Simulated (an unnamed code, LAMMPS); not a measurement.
# How settings change the result for Li+ FSI- in ethylene carbonate and dimethoxyethane at 300 K (182 atoms)

Aim: see how far forces, energy, pressure and gap of Li+ FSI- in ethylene carbonate and dimethoxyethane at 300 K (182 atoms) move when the settings change, and what each change costs. A setting counts as converged where the r.m.s. difference of forces stays under 1 % of the r.m.s. force.

Calculated with the unnamed code; Kohn-Sham DFT, PBE+D4, PAW (set soft_2), plane waves.

Report form: the programs' logs are mostly left out.

## 1. The starting structure

The cell holds 182 atoms: 46 C, 36 O, 94 H, 1 N, 2 S, 2 F and 1 Li. Cell: a = 12.667 Å, b = 12.667 Å, c = 12.667 Å, α = 90.0°, β = 90.0°, γ = 90.0°. 6 ethylene carbonate, 7 dimethoxyethane, 1 Li+, 1 FSI- placed at random, at 1.1 g/cm³; overlaps pushed apart, then 10 ps at 550 K with Joung-Cheatham ions (J. Phys. Chem. B 112, 9020 (2008)); MMFF94 bonds, angles, torsions, charges and radii (Halgren, J. Comput. Chem. 17, 490 (1996)) in harmonic and 12-6 forms; charges of ions scaled by 0.8. Snapshot after 30 ps at 300 K and fixed volume.

Before any run, some limits are plain. The network of contacts between molecules at the start is that of the classical potential that made the cell, and needn't be the one that DFT or experiment would give. The density was typed from a rule of thumb and may lie off the real one at this temperature. The Brillouin zone is sampled at Γ only, in a cell whose shortest periodic width is 13 Å.

## 2. The classical run that made the cell

A classical potential supplies the starting structure, since it reaches far longer times than DFT.

This step: classical MD, Joung-Cheatham ions (J. Phys. Chem. B 112, 9020 (2008)); MMFF94 bonds, angles, torsions, charges and radii (Halgren, J. Comput. Chem. 17, 490 (1996)) in harmonic and 12-6 forms; charges of ions scaled by 0.8 (LAMMPS 22 Jul 2025 - Update 4).

The input, in.lmp:

```
# Li+ FSI- in ethylene carbonate and dimethoxyethane
units real
atom_style full
boundary p p p
bond_style harmonic
angle_style harmonic
dihedral_style opls
improper_style harmonic
special_bonds lj 0 0 0.5 coul 0 0 0.75
read_data data.lmp
neigh_modify delay 0 every 1 check yes one 4000
comm_modify cutoff 12.0
timestep 0.5
thermo_style custom step time temp pe press density
thermo_modify norm yes
# push overlapping molecules apart
pair_style soft 2.6
pair_coeff * * 0.0
variable a equal ramp(1,60)
fix ad all adapt 1 pair soft a * * v_a
velocity all create 550 795596 mom yes dist gaussian
fix lim all nve/limit 0.03
fix lan all langevin 550 550 50 795597 zero yes
thermo 1000
run 3000 post no
unfix ad
pair_style lj/cut/coul/long 9.0
pair_modify mix arithmetic tail yes
pair_coeff 1 1 0.0678 3.3680   # C
pair_coeff 2 2 0.0763 3.0430   # O
pair_coeff 3 3 0.0216 2.5400   # H
pair_coeff 4 4 0.0763 2.9870   # O
pair_coeff 5 5 0.0678 3.4070   # C
pair_coeff 6 6 0.0721 3.5530   # N
# [... 22 lines left out ...]
compute msd all msd com yes
thermo 7500
fix md all nvt temp 300 300 100
run 30000 post no
print "== T300: mean square displacement over the hold $(c_msd[4]:%.2f) A^2"
unfix md
uncompute msd
write_dump all custom T300.dump id type xs ys zs modify sort id
```

Launch:

```
> lmp -in in.lmp -log none -nocite
```

The input also reads data.lmp (atoms, bonds and types; not printed here).

## 3. Plane-wave single point

This run is the reference for what follows, at a cutoff of 420 eV.

The input, input.yaml:

```yaml
crystal:
  lattice:
    - [12.66673, 0.0, 0.0]
    - [0.0, 12.66673, 0.0]
    - [0.0, 0.0, 12.66673]
  atoms:
    - { symbol: C, position: [0.8531, 0.92337, 0.09696] }
    - { symbol: O, position: [0.8737, 0.03941, 0.11224] }
    - { symbol: C, position: [0.88404, 0.0624, 0.22333] }
    - { symbol: C, position: [0.98962, 0.02408, 0.26833] }
    - { symbol: O, position: [0.07587, 0.07484, 0.21518] }
    - { symbol: C, position: [0.17466, 0.03044, 0.2475] }
    - { symbol: H, position: [0.82156, 0.88328, 0.16463] }
    - { symbol: H, position: [0.79558, 0.91796, 0.0336] }
    - { symbol: H, position: [0.91956, 0.88362, 0.07171] }
    - { symbol: H, position: [0.81555, 0.03304, 0.27047] }
    - { symbol: H, position: [0.88023, 0.14703, 0.23295] }
    - { symbol: H, position: [0.99268, 0.03925, 0.35355] }
    - { symbol: H, position: [0.99462, 0.94019, 0.25286] }
    - { symbol: H, position: [0.24006, 0.08155, 0.21994] }
    - { symbol: H, position: [0.18728, 0.95699, 0.21346] }
    - { symbol: H, position: [0.18225, 0.02418, 0.32932] }
    - { symbol: C, position: [0.09422, 0.72734, 0.31337] }
    - { symbol: O, position: [0.08924, 0.61685, 0.32136] }
    - { symbol: C, position: [0.16491, 0.57518, 0.24771] }
    - { symbol: C, position: [0.16923, 0.45236, 0.26669] }
    - { symbol: O, position: [0.25036, 0.42545, 0.34482] }
    - { symbol: C, position: [0.27755, 0.31422, 0.34343] }
    - { symbol: H, position: [0.03759, 0.75063, 0.37362] }
    - { symbol: H, position: [0.17277, 0.75613, 0.33167] }
    - { symbol: H, position: [0.06868, 0.74671, 0.23374] }
    - { symbol: H, position: [0.23832, 0.6103, 0.25995] }
    - { symbol: H, position: [0.14278, 0.59405, 0.16906] }
    - { symbol: H, position: [0.09534, 0.41638, 0.28262] }
    - { symbol: H, position: [0.20218, 0.42078, 0.18989] }
    - { symbol: H, position: [0.35689, 0.30853, 0.37022] }
    - { symbol: H, position: [0.27255, 0.29598, 0.25983] }
    - { symbol: H, position: [0.22075, 0.27184, 0.39913] }
    [... 144 atom lines left out ...]
    - { symbol: F, position: [0.5863, 0.02237, 0.24598] }
    - { symbol: S, position: [0.56742, 0.29721, 0.11189] }
    - { symbol: O, position: [0.61345, 0.34527, 0.01838] }
    - { symbol: O, position: [0.55605, 0.36889, 0.202] }
    - { symbol: F, position: [0.45186, 0.28091, 0.0723] }
    - { symbol: Li, position: [0.95506, 0.09766, 0.99114] }
kpoints:
  mp_grid: { grid: [1, 1, 1] }
hamiltonian:
  xc: pbe
  dispersion: d4
scf:
  occupations: { method: fixed }
output:
  forces: true
  stress: true
  populations: true
  dos:
    method: { smearing: { sigma: 0.15 } }
    de: 0.1
    projected: { site_lists: { C: [C], F: [F], H: [H], Li: [Li], "N": ["N"] } }
  eigenvalues: true
  write_density: true
  write_potential: true
  volumetric_format: npy
  elf: true
```

Launch:

```
> dft run input.yaml --threads 8 --pin off --max-ram 15872MiB --backend cpu --events-out ev --progress --plain --runs-dir out
```

Wall time 23 s (8 threads of Arm Neoverse V2, shared host); peak memory 2.9 GiB; 2.9 min of CPU time.

The program notes that the exchange-correlation potential is rough where the density is thin.

The run gave:

```yaml
free_energy: -37461.4603 eV
free_energy_per_atom: -205.8322 eV/atom
scf_cycles: 11
pressure: 1.572 GPa
r_m_s_force_component: 0.9736 eV/Å
longest_force: 4.672 eV/Å
fermi_energy: -0.6169 eV
spacing_of_highest_filled_and_lowest_empty_level: 3.83 eV
spilling_of_the_projection: 0.01453
```

The r.m.s. force component of 0.97 eV/Å and the pressure of 1.6 GPa set the scale for the differences below.

## 4. Cutoff 350 eV

The basis is cut, and this run measures the price in accuracy. It goes from 420 to 350 eV.

Edit input.yaml of step 3 so:

```diff
@@ -23,5 +23,3 @@
   eigenvalues: true
-  write_density: true
-  write_potential: true
-  volumetric_format: npy
-  elf: true
+basis:
+  ecutwfc: "350 eV"
```

The job ended after 18 s (8 threads; peak memory 2.3 GiB).

The program notes that the cutoff lies under the one recommended for these potentials.

Forces differ from the reference by 25 meV/Å r.m.s., 2.6 % of their size, over a tolerance of 1 %; the energy by +30 meV/atom and the pressure by +0.16 GPa.

## 5. Support functions medium

With localised support functions most steps grow linearly with size, though the diagonalisation grows faster unless the density matrix is cut; this run measures error and cost at this size. Besides, the program derives a nominal cutoff of 631 eV for this run, against the reference's 420.

This step: Kohn-Sham DFT, PBE+D4, PAW (set soft_2), localised support functions (medium) (unnamed code).

input.yaml, the sections that differ from step 4:

```yaml
scf:
  occupations: { method: fixed }
  eigensolver: { kind: { support_functions: { accuracy: medium } } }
  max_iter: 150
output:
  forces: true
  stress: true
  populations: true
  dos:
    method: { smearing: { sigma: 0.08 } }
    de: 0.1
    projected: { site_lists: { C: [C], F: [F], H: [H], Li: [Li], "N": ["N"] } }
  eigenvalues: true
# crystal, kpoints, hamiltonian: as in step 4
# basis: removed
```

Elapsed: 1.9 min, on 8 threads; peak memory 4.4 GiB; 14 min of CPU time.

The program notes that the band table was not solved further than the SCF left it and it switched symmetry off.

Keys that differ from the reference: support_functions.accuracy = "medium" and scf.max_iter = 150.

Forces differ from the reference by 5.9 meV/Å r.m.s., 0.60 % of their size, within a tolerance of 1 %; the energy by -4.5 meV/atom and the pressure by -0.027 GPa. It took 1.9 min and 15 cycles; the reference's time can't be set against it, since the two runs asked for unlike analyses.

## 6. Cutoff 600 eV

A higher cutoff tests whether the basis of the reference is converged. It goes from 420 to 600 eV.

This step: Kohn-Sham DFT, PBE+D4, PAW (set soft_2), plane waves (unnamed code).

input.yaml, the sections that differ from step 5:

```yaml
scf:
  occupations: { method: fixed }
output:
  forces: true
  stress: true
  populations: true
  dos:
    method: { smearing: { sigma: 0.1 } }
    de: 0.1
    projected: { site_lists: { C: [C], F: [F], H: [H], Li: [Li], "N": ["N"] } }
  eigenvalues: true
basis:
  ecutwfc: "600 eV"
# crystal, kpoints, hamiltonian: as in step 5
```

Elapsed: 35 s, on 8 threads; peak memory 4.6 GiB.

Forces differ from the reference by 5.3 meV/Å r.m.s., 0.54 % of their size, within a tolerance of 1 %; the energy by -3.6 meV/atom and the pressure by -0.022 GPa. It took 35 s and 11 cycles; the reference's time can't be set against it, since the two runs asked for unlike analyses.

## 7. Support functions high

The cell is solved in localised support functions.

This step: Kohn-Sham DFT, PBE+D4, PAW (set soft_2), localised support functions (high) (unnamed code).

Edit input.yaml of step 6 so:

```diff
@@ -14,2 +14,4 @@
   occupations: { method: fixed }
+  eigensolver: { kind: { support_functions: { accuracy: high } } }
+  max_iter: 150
 output:
@@ -23,3 +25 @@
   eigenvalues: true
-basis:
-  ecutwfc: "600 eV"
```

Wall time 6.8 s (8 threads); peak memory 1.1 GiB.

The run ended with an error.

The program's message: “Error: memory limit exceeded: the `scf loop` phase needs 18.42 GiB against the run's memory maximum of 15.50 GiB; largest carriers: support functions 12.22 GiB, kept support functions 2.28 GiB, densit …”

The refusal is over memory: the job needs 18.42 GiB where 15.50 GiB were allowed.

## 8. Support functions high

After the refusal for memory the run is tried again with basis.xc_grid typed, in the hope of saving memory. Against the reference, the basis becomes support functions and the exchange-correlation grid changes.

Edit input.yaml of step 7 so:

```diff
@@ -25 +25,3 @@
   eigenvalues: true
+basis:
+  xc_grid: 1
```

Run time: 6.8 s. Hardware: 8 threads; peak memory 1 GiB.

The run ended with an error.

The program's message: “Error: memory limit exceeded: the `scf loop` phase needs 18.33 GiB against the run's memory maximum of 15.50 GiB; largest carriers: support functions 12.22 GiB, kept support functions 2.28 GiB, densit …”

The refusal is over memory: the job needs 18.33 GiB where 15.50 GiB were allowed.

Runs without a result: support functions high (refused); support functions high (refused).

## 9. The ladder side by side

Each row is set against the plane-wave reference (Kohn-Sham DFT, PBE+D4, PAW (set soft_2), plane waves; r.m.s. force component 0.974 eV/Å). Energies are set beside the reference only for runs with its functional, potentials and electron count. The program adds a Pulay correction for the finite basis to its stress, so pressure follows the cutoff otherwise than in a code without one. Times are for 8 threads of Arm Neoverse V2, shared host. The reference's time includes ELF and grids, which some other runs skip.

```csv
run,"Δ force, r.m.s. (meV/Å)",share of r.m.s. force (%),Δ energy (meV/atom),Δ pressure (GPa),Δ gap (eV),cycles,time,host memory (GiB)
reference,-,-,-,-,-,11,23 s,2.9
cutoff 350 eV,25.0,2.57,30.4,0.156,4.0e-4,11,18 s,2.3
support functions medium,5.87,0.603,-4.50,-0.027,-1.0e-4,15,1.9 min,4.4
cutoff 600 eV,5.26,0.540,-3.59,-0.0222,3.0e-4,11,35 s,4.6
```

## 10. The reference in detail

The comparisons rest on this run, so its electronic structure is set out here.

Length of the force by element:

```csv
element,coordination,atoms,mean length of the force (eV/Å),spread,least,most
C,all,46,2.03,0.879,0.437,4.16
F,all,2,1.87,0.0474,1.82,1.92
H,all,94,1.00,0.529,0.151,2.52
Li,all,1,0.662,0,0.662,0.662
N,all,1,1.57,0,1.57,1.57
O,all,36,1.60,0.894,0.279,4.15
S,all,2,4.48,0.188,4.30,4.67
```

Löwdin charges by element (they lack the spilled electrons, 0.042 e an atom on average):

```csv
element,coordination,atoms,mean charge (e),spread,least,most
C,all,46,-0.0159,0.288,-0.259,0.725
F,all,2,-0.411,0.0051,-0.416,-0.406
H,all,94,0.193,0.0208,0.140,0.237
Li,all,1,0.780,0,0.780,0.780
N,all,1,-0.83,0,-0.83,-0.83
O,all,36,-0.378,0.134,-0.742,-0.255
S,all,2,2.38,0.0336,2.34,2.41
```

Density of states as counts of states in windows of 1 eV (from the Fermi level), total and the larger projections:

```csv
from (eV),to (eV),total,C p,H s,C s
-18,-17,0.2,0.0,0.0,0.0
-17,-15,0.0,0.0,0.0,0.0
-15,-14,3.9,0.3,0.7,2.0
-14,-13,21.8,1.7,4.0,11.1
-13,-12,2.2,0.0,0.2,0.3
-12,-11,27.0,3.6,5.9,9.3
-11,-10,15.6,2.7,3.9,4.7
-10,-9,24.9,6.1,4.0,4.6
-9,-8,9.6,3.7,1.1,0.3
-8,-7,29.0,10.7,4.1,0.8
-7,-6,52.5,22.7,8.1,1.1
-6,-5,58.7,23.3,9.6,0.5
-5,-4,46.7,18.0,8.8,0.4
-4,-3,48.3,20.8,9.6,0.4
-3,-2,41.9,7.8,5.8,0.2
-2,-1,37.7,4.0,4.1,0.1
-1,0,26.6,2.4,4.2,0.1
0,1,1.6,0.1,0.3,0.0
1,3,0.0,0.0,0.0,0.0
3,4,2.9,1.4,0.1,0.1
4,5,17.9,5.3,2.1,1.0
```

With fixed occupations the program's Fermi level is the highest filled level; weight inside the gap is the broadening of levels at its edges.

Between -26 and -18 eV lie 76 more states.

Not all projections were asked for or kept, so they needn't add up to the total.

The levels nearest the highest filled one (over half full), pooled over k-points and spins:

```csv
level less the highest filled one (eV),occupation
-0.333,2
-0.242,2
-0.210,2
-0.170,2
-0.0667,2
0,2
3.83,0
4.00,0
4.29,0
4.36,0
4.41,0
4.54,0
```

(Part 1 of 2 ends here.)

[Logs are printed without paths, hosts, clocks, repeated set-up lines and the standing remarks that a program may print on its own settings, such as how far it seeks lower states.]

[Hosts, paths, dates, database ids (printed as entryN), source tags and the programs' standing remarks are cut or masked in the printed files.]

[The MMFF94 radii named for the starting cell were scaled by 0.96; in molecules described by MMFF94, hydrogen bound to N, O or S took a small fixed 12-6 site in their place.]
